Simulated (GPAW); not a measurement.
# A GW run on CO2 (P4_2/mnm) in GPAW, with inputs changed

Aim: change inputs of a GW run on CO2 (P4_2/mnm) and see what moves.

Method: LDA and many-body steps on it, plane waves, in GPAW 26.7.0.

### Step 1. The structure

It takes space group P4_2/mnm (No. 136, tetragonal). Conventional cell: a = 4.227 Å, b = 4.227 Å, c = 4.688 Å, α = 90.00°, β = 90.00°, γ = 90.00°. C has 2 O at 1.17 Å nearest. Nearest to O lie 1 C at 1.17 Å. Farther neighbours and most contacts between anions are not listed.

As a file:

```xyz
6
Lattice="4.2272 0.0000 0.0000 0.0000 4.2272 0.0000 0.0000 0.0000 4.6878" Properties=species:S:1:pos:R:3 pbc="T T T"
C     2.1136    2.1136    2.3439
C     0.0000    0.0000    0.0000
O     1.2886    2.9386    2.3439
O     2.9386    1.2886    2.3439
O     0.8250    0.8250    0.0000
O     3.4022    3.4022    0.0000
```

The cell and positions are those that the Materials Project relaxed with its own functionals (PBE, PBE+U or r2SCAN), kept fixed.

### Step 2. Base

This step: GPAW 26.7.0; G0W0 on LDA, plane waves, PAW.

Now the one-shot GW correction: screening in the RPA, then the self-energy of the levels asked for.

run.py

```python
import json
import numpy as np
from gpaw.mpi import world
from gpaw.response.g0w0 import G0W0

gw = G0W0('full.gpw',
    filename='gw',
    kpts=[0, 5],
    bands=(14, 18),
    ecut=39,
    nbands=46,
    integrate_gamma='WS',
    ppa=True)
gw.calculate()
res = {mode: {k: v for k, v in r.items() if k != 'sigma_eskwn'}
       for mode, r in gw.all_results.items()}

if world.rank == 0:
    with open('result.json', 'w') as f:
        json.dump(res, f, default=lambda x: x.tolist())
```

On the command line:

```bash
> mpirun -n 4 gpaw python run.py
```

Numbers of over 12 decimals in the logs are rounded to 6 here.

The program printed:

```text
Using integrator: PointIntegrator
FrequencyGridDescriptor(from 0.000+0.000j to 0.000+27.211j eV, 2 points)
Nonperiodic BCs:  [False False False]
Using integrator: PointIntegrator
FrequencyGridDescriptor(from 0.000+0.000j to 0.000+27.211j eV, 2 points)
Nonperiodic BCs:  [False False False]
  ___  _ _ _
 |   || | | |
 | | || | | |
 |__ ||_____|
 |___|

BZ k-points: Symmetries present (total): 8

  [... matrices ...]
8 k-points: 2 x 2 x 2 Monkhorst-Pack grid + [1/4,1/4,1/4]
6 k-points in the irreducible part of the Brillouin zone
       k-points in crystal coordinates                weights
   0:     0.00000000    0.00000000    0.00000000          1/8
   1:     0.00000000    0.00000000    0.50000000          1/8
   2:     0.50000000    0.00000000    0.00000000          2/8
   3:     0.50000000    0.00000000    0.50000000          2/8
   4:     0.50000000    0.50000000    0.00000000          1/8
   5:     0.50000000    0.50000000    0.50000000          1/8

Distributing spins, k-points and bands (1 x 2 x 4) over 4 processes
Number of blocks: 1

Quasi particle states:
k-points (IBZ indices): [0, 5]
Band range: (14, 18)
  [... matrices ...]
Computational parameters:
Plane wave cut-off: 39 eV
Number of bands: 46
Coulomb cutoff: None
Broadening: 0.1 eV

fxc modes: GW
Kernel: RPA
Using Godby-Needs plasmon-pole approximation:
  Fitting energy: i*E0, E0 = 1.000 Hartree
Summing all q:

Calculating screened Coulomb potential
No Coulomb truncation
FrequencyGridDescriptor(from 0.000+0.000j to 0.000+27.211j eV, 2 points)
Removing empty qpoint cache files...

Calculating chi0 body with:
    Ground state adapter containing:
    Number of spins: 1
    Number of kpoints: 8
    Number of irreducible kpoints: 6
    Number of completely occupied states: 16
    Number of partially occupied states: 16
    Occupied states memory: 3.796875 M / cpu

    Linear response parametrization:
    q_c: [0.0, 0.0, 0.0]
    Number of frequency points: 2
    Planewave cutoff: 39.0
    Number of bands: 46
    Number of planewaves: 41
    Broadening (eta): 1e-06
    comm.size: 4
    kncomm.size: 4
    blockcomm.size: 1

    Memory estimate of potentially large arrays:
        chi0_wGG: 0.051300 M / cpu
Integrating chi0 body.

Symmetries of q_c:
    Direct symmetries (Uq -> q): 8
    Indirect symmetries (TUq -> q): 0
In total 8 allowed symmetries.

  [... matrices ...]
6 groups of equivalent kpoints. 25.0% reduction.

Integral kind: response function
Integrating chi0 head and wings.

Symmetries of q_c:
    Direct symmetries (Uq -> q): 8
    Indirect symmetries (TUq -> q): 0
In total 8 allowed symmetries.

  [... matrices ...]
6 groups of equivalent kpoints. 25.0% reduction.

Integral kind: response function wings

Calculating chi0 body with:
    Ground state adapter containing:
    Number of spins: 1
    Number of kpoints: 8
    Number of irreducible kpoints: 6
    Number of completely occupied states: 16
    Number of partially occupied states: 16
    Occupied states memory: 3.796875 M / cpu

    Linear response parametrization:
[... the further q-points ...]

Results:
f:      Occupation numbers
eps:     KS-eigenvalues [eV]
vxc:     KS vxc [eV]
exx:     Exact exchange [eV]
sigma:   Self-energies [eV]
dsigma:  Self-energy derivatives
Z:       Renormalization factors
qp:      QP-energies [eV]

k-point 0 (0): (0.000, 0.000, 0.000)                GW
band       f     eps     vxc     exx   sigma  dsigma       Z      qp
                                                                   GW
  14   1.000  -3.074 -20.457 -25.670   3.115  -0.191   0.839  -4.836
  15   1.000  -3.074 -20.456 -25.670   3.115  -0.191   0.840  -4.836
  16   0.000   3.713 -11.530  -6.367  -2.551  -0.124   0.890   6.037
  17   0.000   4.783 -17.402 -11.012  -1.786  -0.157   0.864   8.763

k-point 1 (5): (0.500, 0.500, 0.500)                GW
band       f     eps     vxc     exx   sigma  dsigma       Z      qp
                                                                   GW
  14   1.000  -2.581 -21.178 -26.269   3.110  -0.190   0.840  -4.246
  15   1.000  -2.581 -21.178 -26.269   3.109  -0.190   0.840  -4.246
  16   0.000   4.982 -16.541 -10.129  -1.995  -0.152   0.868   8.814
  17   0.000   4.982 -16.541 -10.129  -1.991  -0.152   0.868   8.818
```

Elapsed: 5.3 s, on 4 MPI ranks of Arm Neoverse V2, shared host; peak memory 0.96 GiB.

Numbers from this step:

| Property | Result |
| --- | --- |
| G0W0 gap on the points computed | 10.28 eV |
| least direct G0W0 gap on the computed points | 10.87 eV |
| Z at the valence top | 0.8403 |
| Z at the conduction bottom | 0.8896 |
| starting gap on the mesh | 6.295 eV |
| k of the valence top | 0.5, 0.5, 0.5 |
| k of the conduction bottom | 0, 0, 0 |

The gap on the mesh goes from 6.29 eV to 10.28 eV, a correction of +3.99 eV.

### Step 3. Correction for sheets without truncation

run.py, as its differences from that of step 2:

```diff
@@ -9,6 +9,7 @@
     bands=(14, 18),
-    ecut=39,
-    nbands=46,
-    integrate_gamma='WS',
-    ppa=True)
+    ecut=52,
+    nbands=71,
+    integrate_gamma='sphere',
+    ppa=True,
+    q0_correction=True)
 gw.calculate()
```

On the command line:

```bash
> mpirun -n 4 gpaw python run.py
```

The program printed:

```text
Using integrator: PointIntegrator
FrequencyGridDescriptor(from 0.000+0.000j to 0.000+27.211j eV, 2 points)
Nonperiodic BCs:  [False False False]
Using integrator: PointIntegrator
FrequencyGridDescriptor(from 0.000+0.000j to 0.000+27.211j eV, 2 points)
Nonperiodic BCs:  [False False False]

--- the script ended with ---
AssertionError
```

The job ended after 12 s (4 MPI ranks; peak memory 0.57 GiB).

The run stopped with an error after 12 s.

The fault put into this input: correction for sheets without truncation.

### Step 4. The runs together

Times are wall times on 4 MPI ranks of Arm Neoverse V2, shared host, good to a factor of about two.

```
 run   mesh  bands  screening cutoff (eV)  DFT gap (eV)  gap on the mesh (eV)  direct (eV)   time
base  2×2×2     46                     39         6.295                10.282       10.873  5.3 s
```

### Step 5. Summary of results

| Item | Value |
| --- | --- |
| base | 10.282 eV |
| known limits | not at the basis limit; coarse k mesh |

Bands and cutoff are finite, so the gap is not at the basis limit. The miss can reach some tenths of an eV and take either sign; the mesh is an error of its own. These stock PAW sets were not made for GW. In the G0W0 run levels were corrected at 2 k points alone, so a gap called «on the mesh» is the least over those, and an edge elsewhere would be missed. The 2×2×2 mesh is coarse for this cell, which bears on the long-range parts of exchange and screening. Mesh or cutoff lie under what a gap needs, so these runs test behaviour and cost; their gaps are not to be quoted.

[Paths, hosts, dates, memory and timing lines, banners, echoed tables and standing remarks are left out of the program output.]

[Logs are printed without paths, hosts, clocks, repeated set-up lines and the standing remarks that a program may print on its own settings, such as how far it seeks lower states.]

[Runs of the session that timed out or met a known fault of the program may be left out.]

[Hosts, paths, dates, database ids (printed as entryN), source tags and the programs' standing remarks are cut or masked in the printed files.]
